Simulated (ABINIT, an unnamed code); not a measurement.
AlBO3 (R-3c), treated twice.

```
Al B O
1.0
     2.23190    1.28859    4.58167
    -2.23190    1.28859    4.58167
     0.00000   -2.57718    4.58167
Al B O
2 2 6
Cartesian
  0.0000 0.0000 0.0000
  0.0000 0.0000 6.8725
  0.0000 0.0000 3.4363
  0.0000 0.0000 10.3088
  0.8525 1.2886 8.0179
  -1.5422 0.0940 8.0179
  0.6897 -1.3826 8.0179
  -0.8525 -1.2886 5.7271
  1.5422 -0.0940 5.7271
  -0.6897 1.3826 5.7271
```

The cell and positions come from the Crystallography Open Database and are kept as given unless a step says otherwise.

The first (ABINIT, G0W0 on PBEsol, norm-conserving files, 4×4×4 mesh, 120 bands, screening to 141.5 eV, Godby-Needs plasmon pole) moved the gap on the mesh from 5.83 eV to 8.42 eV.

Question: What gap does the second give (ABINIT, G0W0 on PBEsol, norm-conserving files, 4×4×4 mesh, 259 bands, screening to 217.7 eV, Godby-Needs plasmon pole)?

8.47 eV, that is +0.04 eV from the first. More bands and a higher cutoff deepen the correlation part, unequally for the two edges.

In the G0W0 run levels were corrected at 2 k points alone, so a gap called «on the mesh» is the least over those, and an edge elsewhere would be missed.

Wall times in the study that this comes from, which may hold more runs than are used here (ABINIT, PBEsol, AlBO3, 10 atoms, cutoff 36 Ha), all on 8 MPI ranks of Arm Neoverse V1, shared host:

| run | k-mesh | bands | screening cutoff | frequencies | wall time |
| --- | --- | --- | --- | --- | --- |
| SCF | 6×6×6 | – | – | – | 45 s |
| states at fixed density | 4×4×4 | 267 | – | – | 4.2 min |
| screening | 4×4×4 | 120 | 5.2 Ha | plasmon pole | 3.4 min |
| G0W0 self-energy | 4×4×4 | 120 | 5.2 Ha | plasmon pole | 14 s |
| screening | 4×4×4 | 259 | 8 Ha | plasmon pole | 13 min |
| G0W0 self-energy | 4×4×4 | 259 | 8 Ha | plasmon pole | 78 s |

Each time is that of one step. Some steps read the files of earlier runs, which need not all be listed here.

[Paths, hosts, dates, memory and timing lines, banners, echoed tables and standing remarks are left out of the program output.]

[Logs are printed without paths, hosts, clocks, repeated set-up lines and the standing remarks that a program may print on its own settings, such as how far it seeks lower states.]

[Runs of the session that timed out or met a known fault of the program may be left out.]

[Hosts, paths, dates, database ids (printed as entryN), source tags and the programs' standing remarks are cut or masked in the printed files.]

[G0W0 gaps are taken among the corrected bands and points alone; a level outside them can change the order at an edge.]

[Where the unnamed code stands beside ABINIT at settings called matched, ABINIT's density can come from a denser mesh and the files from another edition; pairs whose starting gaps differed by over 0.03 eV were left out, so agreement reads better than it is.]
